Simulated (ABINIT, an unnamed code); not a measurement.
# CaO2 (I4/mmm): G0W0 with ABINIT, start to end, part 3 of 3

Aim: the G0W0 gap of CaO2 (I4/mmm) on PBEsol, step by step.

ABINIT 10.8.3; PBEsol and many-body steps on it, plane waves. Known limits of the many-body steps: not at the basis limit; coarse k mesh.

So far. Step 3 (Bands along the symmetry lines): The gap is 2.756 eV, −0.013 eV from the run before at this level. Step 4 (Empty states on the mesh, 4×4×4 mesh, 32 bands): On this mesh the gap is 2.935 eV. The earlier step found 2.769 eV, so this mesh misses an edge.

## Step 5: Screening, 4×4×4 mesh, 28 bands, screening to 98 eV

The RPA dielectric matrix is built and inverted for each q.

This step: RPA screening on PBEsol, plane waves, norm-conserving pseudopotentials.

run.abi reads:

```
acell 3*1.0 Angstrom
rprim 
  -1.640122151100 1.640122151100 3.357568460000
  1.640122151100 -1.640122151100 3.357568460000
  1.640122151100 1.640122151100 -3.357568460000
ntypat 2
znucl 20 8
natom 3
typat 1 2 2
xred 
  0.500000000000 0.500000000000 0.000000000000
  0.887950980000 0.887950980000 0.000000000000
  0.112049020000 0.112049020000 0.000000000000
pp_dirpath "pseudos"
pseudos "Ca.upf, O.upf"
ecut 36
ngkpt 4 4 4
nshiftk 1
shiftk 0 0 0
kptopt 1
chksymbreak 0
istwfk *1
occopt 1
irdwfk 1
optdriver 3
nband 28
ecuteps 3.6
inclvkb 2
awtr 1
symchi 1
indata_prefix "in"
outdata_prefix "out"
tmpdata_prefix "tmp"
```

On the command line:

```sh
$ OMP_NUM_THREADS=1 mpirun -n 4 abinit run.abi > log
```

Numbers of over 12 decimals in the logs are rounded to 6 here.

Output:

```text
.Version 10.8.3 of ABINIT. v10.8.2 released Aug 2026.

 Symmetries : space group I4/m m m (#139); Bravais tI (body-center tetrag.)
[... echo of the input left out ...]
== DATASET  1 ==================================================================
-   mpi_nproc: 4, omp_nthreads: 1 (-1 if OMP is not activated)

--- !DatasetInfo
iteration_state: {dtset: 1, }
dimensions: {natom: 3, nkpt: 13, mband: 28, nsppol: 1, nspinor: 1, nspden: 1, mpw: 2540, }
cutoff_energies: {ecut:  36.0, pawecutdg:  -1.0, }
electrons: {nelect:   2.20000000E+01, charge:   0.00000000E+00, occopt:   1.00000000E+00, tsmear:   1.00000000E-02, }

 SCREENING: Calculation of the susceptibility and dielectric matrices

 Based on a program developped by R.W. Godby, V. Olevano, G. Onida, and L. Reining.
 Incorporated in ABINIT by V. Olevano, G.-M. Rignanese, and M. Torrent.
.Using double precision arithmetic ; gwpc =  8

[... cell and pseudopotentials left out ...]
--------------------------------------------------------------------------------

 ==== K-mesh for the wavefunctions ====
 Number of points in the irreducible wedge :    13
[... list of points left out ...]
 Together with 16 symmetry operations and time-reversal symmetry
 yields    64 points in the full Brillouin Zone.

 ==== Q-mesh for the screening function ====
 Number of points in the irreducible wedge :    13
[... list of points left out ...]
 Together with 16 symmetry operations and time-reversal symmetry
 yields    64 points in the full Brillouin Zone.

 setmesh: FFT mesh size selected  =    45x   45x   45
          total number of points  =        91125

 vcoul_init : cutoff-mode = AUXILIARY_FUNCTION
 q-points for optical limit:   1
     1)      0.000010    0.000020    0.000030

- screening: taking advantage of time-reversal symmetry
- Maximum band index for partially occupied states nbvw = 11
- Remaining bands to be divided among processors   nbcw = 17
- Number of bands treated by each node ~4

 Number of electrons calculated from density =   22.0000; Expected =   22.0000
 average of density, n =  0.090238
 r_s =    1.3831
 omega_plasma =   28.9768 [eV]

 calculating chi0 at frequencies [eV] :
  1    0.000000E+00    0.000000E+00
  2    0.000000E+00    2.897677E+01

--------------------------------------------------------------------------------
  q-point number  1        q = ( 0.000000, 0.000000, 0.000000) [r.l.u.]
--------------------------------------------------------------------------------
[... chi0 elements left out ...]
 For q-point:  0.000010 0.000020 0.000030
  dielectric constant =   3.3098
  dielectric constant without local fields =   3.5554

  Average fulfillment of the sum rule on Im[epsilon] for q-point    1 :     26.10  [%]
[... wings left out ...]
  q-point number  2        q = ( 0.250000, 0.000000, 0.000000) [r.l.u.]
--------------------------------------------------------------------------------
[... chi0 elements left out ...]
  Average fulfillment of the sum rule on Im[epsilon] for q-point    2 :     47.33  [%]

 [... 11 further q-points ...]
```

This step gave:

```yaml
eps_infinity_with_local_fields_on_this_mesh_along_the_program_s_q_direction: 3.310
the_same_without_local_fields: 3.555
plasma_frequency: 28.98 eV
plane_waves_in_the_screening_matrix: 77
```

Local fields lower ε∞ by 7 %. On a Γ-centred mesh this coarse the value itself is usually too large, while a short band sum pulls it down.

## Step 6: Self-energy, 4×4×4 mesh, 28 bands, screening to 98 eV

The self-energy is evaluated for the states that the input lists, and the levels follow from it, in one-shot runs by the linearised quasiparticle equation.

This step: G0W0 on PBEsol, plane waves, norm-conserving pseudopotentials.

run.abi, as its differences from that of step 5:

```diff
@@ -24,8 +24,19 @@
 irdwfk 1
-optdriver 3
+optdriver 4
 nband 28
+gwcalctyp 0
+ecutsigx 36
+symsigma 1
+nkptgw 3
+kptgw 
+  0.5000000000 0.5000000000 0.5000000000
+  -0.2500000000 -0.2500000000 0.2500000000
+  0.0000000000 0.0000000000 0.0000000000
+bdgw 
+  10 13
+  10 13
+  10 13
 ecuteps 3.6
-inclvkb 2
-awtr 1
-symchi 1
+irdscr 1
+ppmodel 1
 indata_prefix "in"
```

Output:

```text
.Version 10.8.3 of ABINIT. v10.8.2 released Aug 2026.

 Symmetries : space group I4/m m m (#139); Bravais tI (body-center tetrag.)
[... echo of the input left out ...]
== DATASET  1 ==================================================================
-   mpi_nproc: 4, omp_nthreads: 1 (-1 if OMP is not activated)

--- !DatasetInfo
iteration_state: {dtset: 1, }
dimensions: {natom: 3, nkpt: 13, mband: 28, nsppol: 1, nspinor: 1, nspden: 1, mpw: 2540, }
cutoff_energies: {ecut:  36.0, pawecutdg:  -1.0, }
electrons: {nelect:   2.20000000E+01, charge:   0.00000000E+00, occopt:   1.00000000E+00, tsmear:   1.00000000E-02, }

 SIGMA: Calculation of the GW corrections

 Based on a program developped by R.W. Godby, V. Olevano, G. Onida, and L. Reining.
 Incorporated in ABINIT by V. Olevano, G.-M. Rignanese, and M. Torrent.
.Using double precision arithmetic ; gwpc =  8

[... cell and pseudopotentials left out ...]
--------------------------------------------------------------------------------

 ==== K-mesh for the wavefunctions ====
 Number of points in the irreducible wedge :    13
[... list of points left out ...]
 Together with 16 symmetry operations and time-reversal symmetry
 yields    64 points in the full Brillouin Zone.

 ==== Q-mesh for screening function ====
 Number of points in the irreducible wedge :    13
[... list of points left out ...]
 Together with 16 symmetry operations and time-reversal symmetry
 yields    64 points in the full Brillouin Zone.

 vcoul_init : cutoff-mode = AUXILIARY_FUNCTION
 q-points for optical limit:   1
     1)      0.000010    0.000020    0.000030
 setmesh: FFT mesh size selected  =   120x  120x  120
          total number of points  =      1728000

 Number of electrons calculated from density =   22.0000; Expected =   22.0000
 average of density, n =  0.090238
 r_s =    1.3831
 omega_plasma =   28.9768 [eV]

 === KS Band Gaps ===
  >>>> For spin  1
   Minimum direct gap =   2.9358 [eV], located at k-point      :   0.5000  0.5000  0.5000
   Fundamental gap    =   2.9348 [eV], Top of valence bands at :   0.5000  0.5000  0.5000
                                       Bottom of conduction at :  -0.2500 -0.2500  0.2500
 SIGMA fundamental parameters:
 PLASMON POLE MODEL  1
 number of plane-waves for SigmaX                 2525
 number of plane-waves for SigmaC and W             77
 number of plane-waves for wavefunctions          2525
 number of bands                                    28
 number of independent spin polarizations            1
 number of spinorial components                      1
 number of k-points in IBZ                          13
 number of q-points in IBZ                          13
 number of symmetry operations                      16
 number of k-points in BZ                           64
 number of q-points in BZ                           64
 number of frequencies for dSigma/dE                 9
 frequency step for dSigma/dE [eV]                0.25
 number of omega for Sigma on real axis              0
 max omega for Sigma on real axis  [eV]           0.00
 zcut for avoiding poles [eV]                     0.10

 EPSILON^-1 parameters (SCR file):
 dimension of the eps^-1 matrix on file             77
 dimension of the eps^-1 matrix used                77
 number of plane-waves for wavefunctions          2525
 number of bands                                    28
 number of q-points in IBZ                          13
 number of frequencies                               2
 number of real frequencies                          1
 number of imag frequencies                          1

 matrix elements of self-energy operator (all in [eV])

 Perturbative Calculation

--- !SelfEnergy_ee
iteration_state: {dtset: 1, }
kpoint     : [   0.500,    0.500,    0.500, ]
spin       : 1
KS_gap     :    2.936
QP_gap     :    5.784
Delta_QP_KS:    2.848
data: !SigmaeeData |
     Band     E0 <VxcDFT>   SigX SigC(E0)      Z dSigC/dE  Sig(E)    E-E0       E
       10   5.158 -20.226 -25.887   5.077   0.793  -0.262 -20.688  -0.463   4.695
       11   5.158 -20.226 -25.887   5.077   0.793  -0.262 -20.688  -0.463   4.695
       12   8.094 -17.996 -11.681  -3.342   0.802  -0.247 -15.611   2.385  10.479
       13   8.174 -12.356  -6.121  -3.359   0.861  -0.162  -9.880   2.475  10.650

--- !SelfEnergy_ee
iteration_state: {dtset: 1, }
kpoint     : [  -0.250,   -0.250,    0.250, ]
spin       : 1
KS_gap     :    3.467
QP_gap     :    6.485
Delta_QP_KS:    3.018
data: !SigmaeeData |
     Band     E0 <VxcDFT>   SigX SigC(E0)      Z dSigC/dE  Sig(E)    E-E0       E
       10   4.626 -19.468 -25.190   5.023   0.788  -0.270 -20.019  -0.551   4.075
       11   4.626 -19.468 -25.190   5.023   0.788  -0.270 -20.019  -0.551   4.075
       12   8.093 -17.545 -11.211  -3.295   0.812  -0.232 -15.078   2.467  10.560
       13   8.460 -12.669  -6.260  -3.409   0.860  -0.163 -10.090   2.579  11.040

--- !SelfEnergy_ee
iteration_state: {dtset: 1, }
kpoint     : [   0.000,    0.000,    0.000, ]
spin       : 1
KS_gap     :    4.770
QP_gap     :    8.150
Delta_QP_KS:    3.380
data: !SigmaeeData |
     Band     E0 <VxcDFT>   SigX SigC(E0)      Z dSigC/dE  Sig(E)    E-E0       E
       10   4.019 -18.590 -24.397   4.971   0.794  -0.260 -19.253  -0.663   3.356
       11   4.019 -18.590 -24.397   4.971   0.794  -0.260 -19.253  -0.663   3.356
       12   8.788 -13.094  -6.455  -3.472   0.858  -0.166 -10.377   2.717  11.506
       13   9.572 -20.399 -12.835  -3.809   0.802  -0.247 -17.388   3.012  12.584

== END DATASET(S) ==============================================================
================================================================================

 -outvars: echo values of variables after computation  --------
           etotal      0.0000000000E+00
            nband          28
             nkpt          13
          spgroup         139
 [... the other variables as echoed above ...]

 Calculation completed.
```

Numbers from this step:

- G0W0 gap on the points computed: 5.784 eV
- starting gap on the mesh: 2.935 eV
- k of the valence top: 0.5, 0.5, 0.5
- k of the conduction bottom: 0.5, 0.5, 0.5
- Z at the valence top: 0.793
- Z at the conduction bottom: 0.802
- least direct G0W0 gap on the computed points: 5.784 eV

The gap on the mesh goes from 2.93 eV to 5.78 eV, a correction of +2.85 eV. The start differs from the 2.77 eV found before because the two sample other k points.

Limits: finite bands, cutoff and mesh; coarse k mesh. v1 is the top filled band, c1 the lowest empty one. Levels before and after the correction, in eV, zero at the valence-band top of each column:

```tsv
	conduction bottom	valence top
Kohn-Sham	2.93	0.00
G0W0	5.78	0.00
```

```tsv
	level	energy (eV)
Kohn-Sham	(0.5 0.5 0.5) v2-v1	0.000
Kohn-Sham	(0.5 0.5 0.5) c1	2.936
Kohn-Sham	(0.5 0.5 0.5) c2	3.017
G0W0	(0.5 0.5 0.5) v2-v1	0.000
G0W0	(0.5 0.5 0.5) c1	5.784
G0W0	(0.5 0.5 0.5) c2	5.955
```

## Step 8: What came out

```
PBEsol gap                           : 2.76 eV, indirect
G0W0 gap on the mesh                 : 5.78 eV
G0W0 gap over the zone (rigid shift) : 5.61 eV
GW settings                          : 4×4×4 mesh, 28 bands, screening to 98 eV, Godby-Needs plasmon pole
known limits                         : not at the basis limit; coarse k mesh
```

**Reading.** G0W0 moves the gap on the mesh from 2.93 eV to 5.78 eV (+2.85 eV), with Z of 0.79 and 0.80 at the edges. The mesh misses the band edges by 0.18 eV in all; a rigid shift gives 5.61 eV for the zone. Local fields lower the RPA ε∞ on this mesh from 3.56 to 3.31; a Γ-centred mesh this coarse tends to raise both, most where the direct gap is narrow, while a short band sum lowers them. Only 3 of the mesh's irreducible points were corrected, so a valley elsewhere could overtake. Bands and cutoff are finite, so the gap is not at the basis limit. The miss can reach some tenths of an eV and take either sign; the mesh is an error of its own. In the G0W0 run levels were corrected at 3 k points alone, so a gap called «on the mesh» is the least over those, and an edge elsewhere would be missed. A denser mesh or path gives a starting gap of 2.76 eV: the GW mesh misses a band edge, so its gaps are not the fundamental one. The 4×4×4 mesh is coarse for this cell, which bears on the long-range parts of exchange and screening.

[Paths, hosts, dates, memory and timing lines, banners, echoed tables and standing remarks are left out of the program output.]

[Logs are printed without paths, hosts, clocks, repeated set-up lines and the standing remarks that a program may print on its own settings, such as how far it seeks lower states.]

[Runs of the session that timed out or met a known fault of the program may be left out.]

[Hosts, paths, dates, database ids (printed as entryN), source tags and the programs' standing remarks are cut or masked in the printed files.]

[G0W0 gaps are taken among the corrected bands and points alone; a level outside them can change the order at an edge.]

[Where the unnamed code stands beside ABINIT at settings called matched, ABINIT's density can come from a denser mesh and the files from another edition; pairs whose starting gaps differed by over 0.03 eV were left out, so agreement reads better than it is.]
